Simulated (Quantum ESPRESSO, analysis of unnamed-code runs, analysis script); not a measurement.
## How much does a low cutoff cost Li_Al in Al2O3 (R-3c)? (Quantum ESPRESSO)

Aim: the levels and formation energies of Li_Al in Al2O3 (R-3c), first at a low plane-wave cutoff, which gives cheap structures, then at a higher one. The model is a cell of 80 host atoms with 1 Al taken out and 1 Li put in.

Main program and level: Quantum ESPRESSO 7.5; two cutoffs on one cell.

### 1. The starting structure

The cell holds 80 atoms: 31 Al, 1 Li and 48 O. Its edges and angles: a = 10.292 Å, b = 10.292 Å, c = 10.292 Å, α = 55.4°, β = 55.4°, γ = 55.4°. It derives from Al2O3 (space group R-3c). Nearest the centre at fractional (0.426, 0.426, 0.426): Li2 at 0.00 Å, O49 at 1.86 Å, O20 at 1.86 Å, O26 at 1.86 Å, O25 at 1.98 Å, O18 at 1.98 Å, O47 at 1.98 Å, Al1 at 2.66 Å.

As a file:

```
CELL_PARAMETERS angstrom
4.77998 2.75972 8.68628
-4.77998 2.75972 8.68628
0.00000 -5.51945 8.68628
ATOMIC_POSITIONS crystal
Al 0.32393 0.32393 0.32393
Li 0.42607 0.42607 0.42607
Al 0.07393 0.07393 0.07393
Al 0.17607 0.17607 0.17607
O 0.22218 0.02782 0.37500
O 0.47218 0.12500 0.27782
O 0.02782 0.37500 0.22218
O 0.37500 0.22218 0.02782
O 0.12500 0.27782 0.47218
O 0.27782 0.47218 0.12500
Al 0.32393 0.32393 0.82393
Al 0.42607 0.42607 0.92607
Al 0.07393 0.07393 0.57393
Al 0.17607 0.17607 0.67607
O 0.22218 0.02782 0.87500
O 0.47218 0.12500 0.77782
O 0.02782 0.37500 0.72218
O 0.37500 0.22218 0.52782
O 0.12500 0.27782 0.97218
O 0.27782 0.47218 0.62500
Al 0.32393 0.82393 0.32393
Al 0.42607 0.92607 0.42607
Al 0.07393 0.57393 0.07393
Al 0.17607 0.67607 0.17607
O 0.22218 0.52782 0.37500
O 0.47218 0.62500 0.27782
O 0.02782 0.87500 0.22218
O 0.37500 0.72218 0.02782
O 0.12500 0.77782 0.47218
O 0.27782 0.97218 0.12500
Al 0.32393 0.82393 0.82393
Al 0.42607 0.92607 0.92607
Al 0.07393 0.57393 0.57393
Al 0.17607 0.67607 0.67607
O 0.22218 0.52782 0.87500
O 0.47218 0.62500 0.77782
O 0.02782 0.87500 0.72218
O 0.37500 0.72218 0.52782
O 0.12500 0.77782 0.97218
O 0.27782 0.97218 0.62500
Al 0.82393 0.32393 0.32393
Al 0.92607 0.42607 0.42607
Al 0.57393 0.07393 0.07393
Al 0.67607 0.17607 0.17607
O 0.72218 0.02782 0.37500
O 0.97218 0.12500 0.27782
O 0.52782 0.37500 0.22218
O 0.87500 0.22218 0.02782
O 0.62500 0.27782 0.47218
O 0.77782 0.47218 0.12500
Al 0.82393 0.32393 0.82393
Al 0.92607 0.42607 0.92607
Al 0.57393 0.07393 0.57393
Al 0.67607 0.17607 0.67607
O 0.72218 0.02782 0.87500
O 0.97218 0.12500 0.77782
O 0.52782 0.37500 0.72218
O 0.87500 0.22218 0.52782
O 0.62500 0.27782 0.97218
O 0.77782 0.47218 0.62500
Al 0.82393 0.82393 0.32393
Al 0.92607 0.92607 0.42607
Al 0.57393 0.57393 0.07393
Al 0.67607 0.67607 0.17607
O 0.72218 0.52782 0.37500
O 0.97218 0.62500 0.27782
O 0.52782 0.87500 0.22218
O 0.87500 0.72218 0.02782
O 0.62500 0.77782 0.47218
O 0.77782 0.97218 0.12500
Al 0.82393 0.82393 0.82393
Al 0.92607 0.92607 0.92607
Al 0.57393 0.57393 0.57393
Al 0.67607 0.67607 0.67607
O 0.72218 0.52782 0.87500
O 0.97218 0.62500 0.77782
O 0.52782 0.87500 0.72218
O 0.87500 0.72218 0.52782
O 0.62500 0.77782 0.97218
O 0.77782 0.97218 0.62500
```

Known beforehand: the electronic dielectric constant, (3.30, 3.30, 3.26) along x, y and z, and the static one, (9.71, 9.71, 11.85) along x, y and z, from a response run on this crystal (DFPT, PBEsol, ph.x of Quantum ESPRESSO) at that run's own cell.

The cell's shortest repeat is 9.6 Å.

### 2. The charge states at 27 Ry

Each charge needs its own total energy at its own relaxed structure. The first state starts from small random displacements of the atoms near the defect, and the others from the structure of a charge already relaxed. A uniform background keeps charged cells neutral.

Method: Quantum ESPRESSO plane-wave DFT, PBEsol, GBRV 1.5 PBEsol potentials. One state in full; the table below says how the others differ.

Input file pw.in:

```
&CONTROL
  calculation = 'relax'
  prefix = 'pwscf'
  outdir = './tmp'
  pseudo_dir = './pseudo'
  tprnfor = .true.
  disk_io = 'low'
  nstep = 70
  forc_conv_thr = 0.0019
  etot_conv_thr = 0.0001
/
&SYSTEM
  ibrav = 0
  nat = 80
  ntyp = 3
  ecutwfc = 27
  ecutrho = 216
  nbnd = 197
  occupations = 'fixed'
  tot_charge = -2
  nosym = .true.
/
&ELECTRONS
  conv_thr = 8d-08
  electron_maxstep = 100
  mixing_beta = 0.5
/
&IONS
  ion_dynamics = 'bfgs'
/
ATOMIC_SPECIES
Al    26.9815 al_pbesol_v1.uspp.F.UPF
Li     6.9400 li_pbesol_v1.4.uspp.F.UPF
O     15.9990 o_pbesol_v1.2.uspp.F.UPF
CELL_PARAMETERS angstrom
   4.7799813494    2.7597235716    8.6862846280
  -4.7799813494    2.7597235716    8.6862846280
   0.0000000000   -5.5194471434    8.6862846280
ATOMIC_POSITIONS crystal
Al     0.3258346321    0.3177113824    0.3272610122
Li     0.4276653368    0.4310913869    0.4232136314
[... 15 atom lines left out ...]
O      0.3754118046    0.2194132260    0.5335056677
[... 1 atom line left out ...]
O      0.2773465259    0.4670601252    0.6303103669
[... 4 atom lines left out ...]
O      0.2182499386    0.5270170910    0.3743478243
O      0.4712259799    0.6202380801    0.2834009119
[... 6 atom lines left out ...]
Al     0.0677582893    0.5754711995    0.5774935264
[... 7 atom lines left out ...]
Al     0.8178363492    0.3245858609    0.3267111418
[... 5 atom lines left out ...]
O      0.5315492716    0.3766946610    0.2160665005
[... 1 atom line left out ...]
O      0.6256327408    0.2827802198    0.4712718728
[... 3 atom lines left out ...]
Al     0.5677030152    0.0751507060    0.5769971117
[... 9 atom lines left out ...]
Al     0.5722104124    0.5781153383    0.0761836608
[... 16 atom lines left out ...]
O      0.7778236584    0.9721763416    0.6250000000
K_POINTS crystal
1
0.25 0.25 0.25 1.0
```

Input file pp_potential.in:

```
&INPUTPP
  prefix = 'pwscf'
  outdir = './tmp'
  filplot = 'potential.dat'
  plot_num = 11
/
&PLOT
  nfile = 1
  filepp(1) = 'potential.dat'
  iflag = 3
  output_format = 6
  fileout = 'potential.cube'
/
```

Command:

```bash
$ OMP_NUM_THREADS=1 mpirun -n 4 pw.x -in pw.in > pw.out
$ OMP_NUM_THREADS=1 mpirun -n 4 pp.x -in pp_potential.in > pp_potential.out
```

The program printed:

```text
[shortened: banners, details of potentials and solvers, and blank lines are left out]
     one sub-group per band group will be used
     scalapack distributed-memory algorithm (size of sub-group:  2*  2 procs)
     bravais-lattice index     =            0
     lattice parameter (alat)  =      19.4482  a.u.
     unit-cell volume          =    4639.5269 (a.u.)^3
     number of atoms/cell      =           80
     number of atomic types    =            3
     number of electrons       =       386.00
     number of Kohn-Sham states=          197
     kinetic-energy cutoff     =      27.0000  Ry
     charge density cutoff     =     216.0000  Ry
     scf convergence threshold =      8.0E-08
     mixing beta               =       0.5000
     number of iterations used =            8  plain     mixing
     energy convergence thresh.=      1.0E-04
     force convergence thresh. =      1.9E-03
     Exchange-correlation= SLA  PW   PSX  PSC
                           (   1   4  10   8   0   0   0)
[...]
total energy              =   -1776.00214758 Ry
     estimated scf accuracy    <          3.9E-09 Ry
     iteration #  6     ecut=    27.00 Ry     beta= 0.50
[...]
k = 0.0000 0.0000 0.2962 ( 10941 PWs)   bands (ev):
   -33.3047 -11.8299 -11.3048 -10.8965 -10.8821 -10.8733 -10.7725 -10.7706
[...]
highest occupied, lowest unoccupied level (ev):     7.6552   13.5974
!    total energy              =   -1776.00214758 Ry
     estimated scf accuracy    <          2.9E-10 Ry
[...]
convergence has been achieved in   6 iterations
     Forces acting on atoms (cartesian axes, Ry/au):
     atom    1 type  1   force =     0.00053040   -0.00036722    0.00129346
[...]
Total force =     0.005751     Total SCF correction =     0.000040
[...]
bfgs converged in  11 scf cycles and  10 bfgs steps
[...]
End of BFGS Geometry Optimization
     Final energy             =   -1776.0021475779 Ry
[...]
ATOMIC_POSITIONS (crystal)
Al               0.3286291610        0.3296217303        0.3296114596
[...]
JOB DONE.
```

Elapsed: 7.2 min, on 4 MPI ranks of Arm Neoverse V1, shared host; peak memory 1.2 GiB.

The runs, on 4 MPI ranks of Arm Neoverse V1, shared host:

```
charge  moment held (μB)                k-points  occupations    outcome  force calls  largest force component (eV/Å)     time
    −2           no spin  one point at (¼, ¼, ¼)        fixed  converged           11                           0.041  7.2 min
     0           no spin  one point at (¼, ¼, ¼)        fixed  converged            9                           0.040   12 min
    −1                 1  one point at (¼, ¼, ¼)        fixed  converged            7                           0.041   14 min
     0                 2  one point at (¼, ¼, ¼)        fixed  converged            8                           0.036   17 min
```

### 3. The charge states at 40 Ry

Each charge needs its own total energy at its own relaxed structure. These runs start from structures relaxed at a lower cutoff in the same cell. A uniform background keeps charged cells neutral.

Method: Quantum ESPRESSO plane-wave DFT, PBEsol, GBRV 1.5 PBEsol potentials. One state in full; the table below says how the others differ.

Input file pw.in:

```
&CONTROL
  calculation = 'relax'
  prefix = 'pwscf'
  outdir = './tmp'
  pseudo_dir = './pseudo'
  tprnfor = .true.
  disk_io = 'low'
  nstep = 70
  forc_conv_thr = 0.00097
  etot_conv_thr = 0.0001
/
&SYSTEM
  ibrav = 0
  nat = 80
  ntyp = 3
  ecutwfc = 40
  ecutrho = 324
  nbnd = 197
  occupations = 'fixed'
  tot_charge = -2
  nosym = .true.
/
&ELECTRONS
  conv_thr = 8d-08
  electron_maxstep = 100
  mixing_beta = 0.5
/
&IONS
  ion_dynamics = 'bfgs'
/
ATOMIC_SPECIES
Al    26.9815 al_pbesol_v1.uspp.F.UPF
Li     6.9400 li_pbesol_v1.4.uspp.F.UPF
O     15.9990 o_pbesol_v1.2.uspp.F.UPF
CELL_PARAMETERS angstrom
   4.7799813494    2.7597235716    8.6862846280
  -4.7799813494    2.7597235716    8.6862846280
   0.0000000000   -5.5194471434    8.6862846280
ATOMIC_POSITIONS crystal
Al     0.3286291610    0.3296217303    0.3296114596
Li     0.4303175897    0.4314383399    0.4317827098
[... 15 atom lines left out ...]
O      0.3710567080    0.2130899092    0.5319841078
[... 1 atom line left out ...]
O      0.2662726863    0.4766355504    0.6361239124
[... 4 atom lines left out ...]
O      0.2123856565    0.5319849830    0.3719128955
O      0.4757077363    0.6358536431    0.2674207333
[... 6 atom lines left out ...]
Al     0.0854755134    0.5684355721    0.5691488786
[... 7 atom lines left out ...]
Al     0.8199683112    0.3230834833    0.3263285951
[... 5 atom lines left out ...]
O      0.5310097720    0.3717528007    0.2134232849
[... 1 atom line left out ...]
O      0.6349919835    0.2672032389    0.4769198947
[... 3 atom lines left out ...]
Al     0.5682061404    0.0863075874    0.5685233964
[... 9 atom lines left out ...]
Al     0.5675423661    0.5688790257    0.0866086138
[... 16 atom lines left out ...]
O      0.7796568060    0.9685121415    0.6272365267
K_POINTS crystal
1
0.25 0.25 0.25 1.0
```

pp_potential.in is that of step 2.

The program printed:

```text
[shortened: banners, details of potentials and solvers, and blank lines are left out]
[banner, memory and clock lines left out]
     one sub-group per band group will be used
     bravais-lattice index     =            0
     lattice parameter (alat)  =      19.4482  a.u.
     unit-cell volume          =    4639.5269 (a.u.)^3
     number of atoms/cell      =           80
     number of atomic types    =            3
     number of electrons       =       386.00
     number of Kohn-Sham states=          197
     kinetic-energy cutoff     =      40.0000  Ry
     charge density cutoff     =     324.0000  Ry
     scf convergence threshold =      8.0E-08
     mixing beta               =       0.5000
     number of iterations used =            8  plain     mixing
     energy convergence thresh.=      1.0E-04
     force convergence thresh. =      9.7E-04
     Exchange-correlation= SLA  PW   PSX  PSC
                           (   1   4  10   8   0   0   0)
     nstep                     =           70
[...]
energy             new  =   -1777.3231364741 Ry
     CASE: energy            _new < energy            _old
     new trust radius        =       0.0049624503 bohr
[...]
ATOMIC_POSITIONS (crystal)
[...]
Self-consistent Calculation
[...]
k = 0.0000 0.0000 0.2962 ( 19818 PWs)   bands (ev):
   -33.2990 -11.7840 -11.2557 -10.8450 -10.8325 -10.8212 -10.7202 -10.7195
[...]
highest occupied, lowest unoccupied level (ev):     7.6457   13.6369
!    total energy              =   -1777.32314408 Ry
[...]
convergence has been achieved in   5 iterations
     Forces acting on atoms (cartesian axes, Ry/au):
     atom    1 type  1   force =    -0.00004566   -0.00001985   -0.00010192
[...]
Total force =     0.001723     Total SCF correction =     0.000028
[...]
bfgs converged in   7 scf cycles and   6 bfgs steps
[...]
End of BFGS Geometry Optimization
     Final energy             =   -1777.3231440826 Ry
[...]
ATOMIC_POSITIONS (crystal)
Al               0.3289213623        0.3296771825        0.3298654766
```

Run time: 7 min. Hardware: 4 MPI ranks; peak memory 2.4 GiB.

The runs, on 4 MPI ranks of Arm Neoverse V1, shared host:

```
charge  moment held (μB)                k-points  occupations    outcome  force calls  largest force component (eV/Å)    time
    −2           no spin  one point at (¼, ¼, ¼)        fixed  converged            7                           0.020   7 min
     0           no spin  one point at (¼, ¼, ¼)        fixed  converged            4                           0.024   9 min
    −1                 1  one point at (¼, ¼, ¼)        fixed  converged            4                           0.023  12 min
     0                 2  one point at (¼, ¼, ¼)        fixed  converged            3                           0.022  11 min
```

### 4. Corrections

A charged cell interacts with its periodic copies and the background. The energy of a point charge, screened by the host's static dielectric constant, removes the leading part. The potential at far atoms (Gaussian weight of 0.7 Å), less the host's and less the model's, gives a shift, which enters times the charge. Each cutoff has its own host run, band edges and elemental references.

The cutoff of 27 Ry, by state, in eV:

```
charge  moment (μB)  energy over the host, electrons at the valence top  point-charge term  shift at far sites  its spread  correction
    −2            0                                             -97.481              0.908              -0.137       0.044       1.183
     0            0                                             -97.546              0.000              -0.250       0.024       0.000
    −1            1                                             -97.632              0.227              -0.187       0.022       0.414
     0            2                                             -97.651              0.000              -0.245       0.031       0.000
```

The cutoff of 40 Ry, by state, in eV:

```
charge  moment (μB)  energy over the host, electrons at the valence top  point-charge term  shift at far sites  its spread  correction
    −2            0                                             -97.533              0.908              -0.137       0.042       1.182
     0            0                                             -97.588              0.000              -0.249       0.025       0.000
    −1            1                                             -97.679              0.227              -0.186       0.022       0.414
     0            2                                             -97.693              0.000              -0.246       0.032       0.000
```

### 5. Side by side

Gap and levels in eV, each from its own valence top; in brackets without the correction:

```
cutoff    gap         (0/−1)        (−1/−2)
 27 Ry  5.941  0.433 (0.019)  0.920 (0.151)
 40 Ry  5.988  0.427 (0.014)  0.915 (0.146)
```

Formation energies in eV, Fermi level at the valence top, the exchanged atoms taken from or given to their elements:

```
charge  27 Ry  40 Ry  difference
     0  7.139  7.144       0.005
    −1  7.572  7.571      -0.001
    −2  8.492  8.486      -0.006
```

### 6. Outcome

```json
{
 "difference in the gap": "0.047 eV",
 "largest difference in a level": "0.006 eV",
 "largest difference in a formation energy": "0.006 eV"
}
```

In words: The corrected levels differ by at most 0.006 eV, at (0/−1), the gaps by 0.047 eV and the formation energies by 0.006 eV. The cutoff of 27 Ry gives (0/−1) at 0.43 and (−1/−2) at 0.92 eV above the valence top, in a gap of 5.94 eV (charges −2 to 0 were run). The cutoff of 40 Ry gives (0/−1) at 0.43 and (−1/−2) at 0.91 eV above the valence top, in a gap of 5.99 eV (charges −2 to 0 were run). From the first structures the second relaxations gained at most 0.003 eV. The remarks that follow take the numbers of the cutoff of 40 Ry. Under Al-rich conditions the lowest formation energy of the charges run is negative for Fermi levels from 4.24 to 5.99 eV. Under O-rich conditions the lowest formation energy of the charges run is negative for Fermi levels from 0.00 to 5.99 eV. The foreign element is taken from its own standard phase; compounds that it forms with the host's elements would lower its chemical potential, for oxides and fluorides by several eV, and raise these energies as much. Where the chemical potentials rest on the O2 molecule, as in the limit rich in that element, it is taken at 0 K, with no correction of the binding and no zero-point energy. Core time for the states listed: 3.3 h with the cutoff of 27 Ry, the first from displaced ideal sites and the others chained to it, 2.6 h with the cutoff of 40 Ry from relaxed ones, on shared hosts. Two cutoffs alone don't show that the higher one is converged. What this leaves open: one k-point off the zone centre stands for the whole zone; PBEsol makes the gap too small and tends to spread out bound carriers.

[Logs are printed without paths, hosts, clocks, repeated set-up lines and the standing remarks that a program may print on its own settings, such as how far it seeks lower states.]

[Hosts, paths, dates, database ids (printed as entryN), source tags and the programs' standing remarks are cut or masked in the printed files.]

[Where a table of states has a column of steps, it counts the stored structures, which are thinned; the runs took as many ionic steps or more.]

[For some hosts the program warned that the k-mesh of the response run may be too coarse for force constants and the static dielectric constant; such warnings are not shown here.]
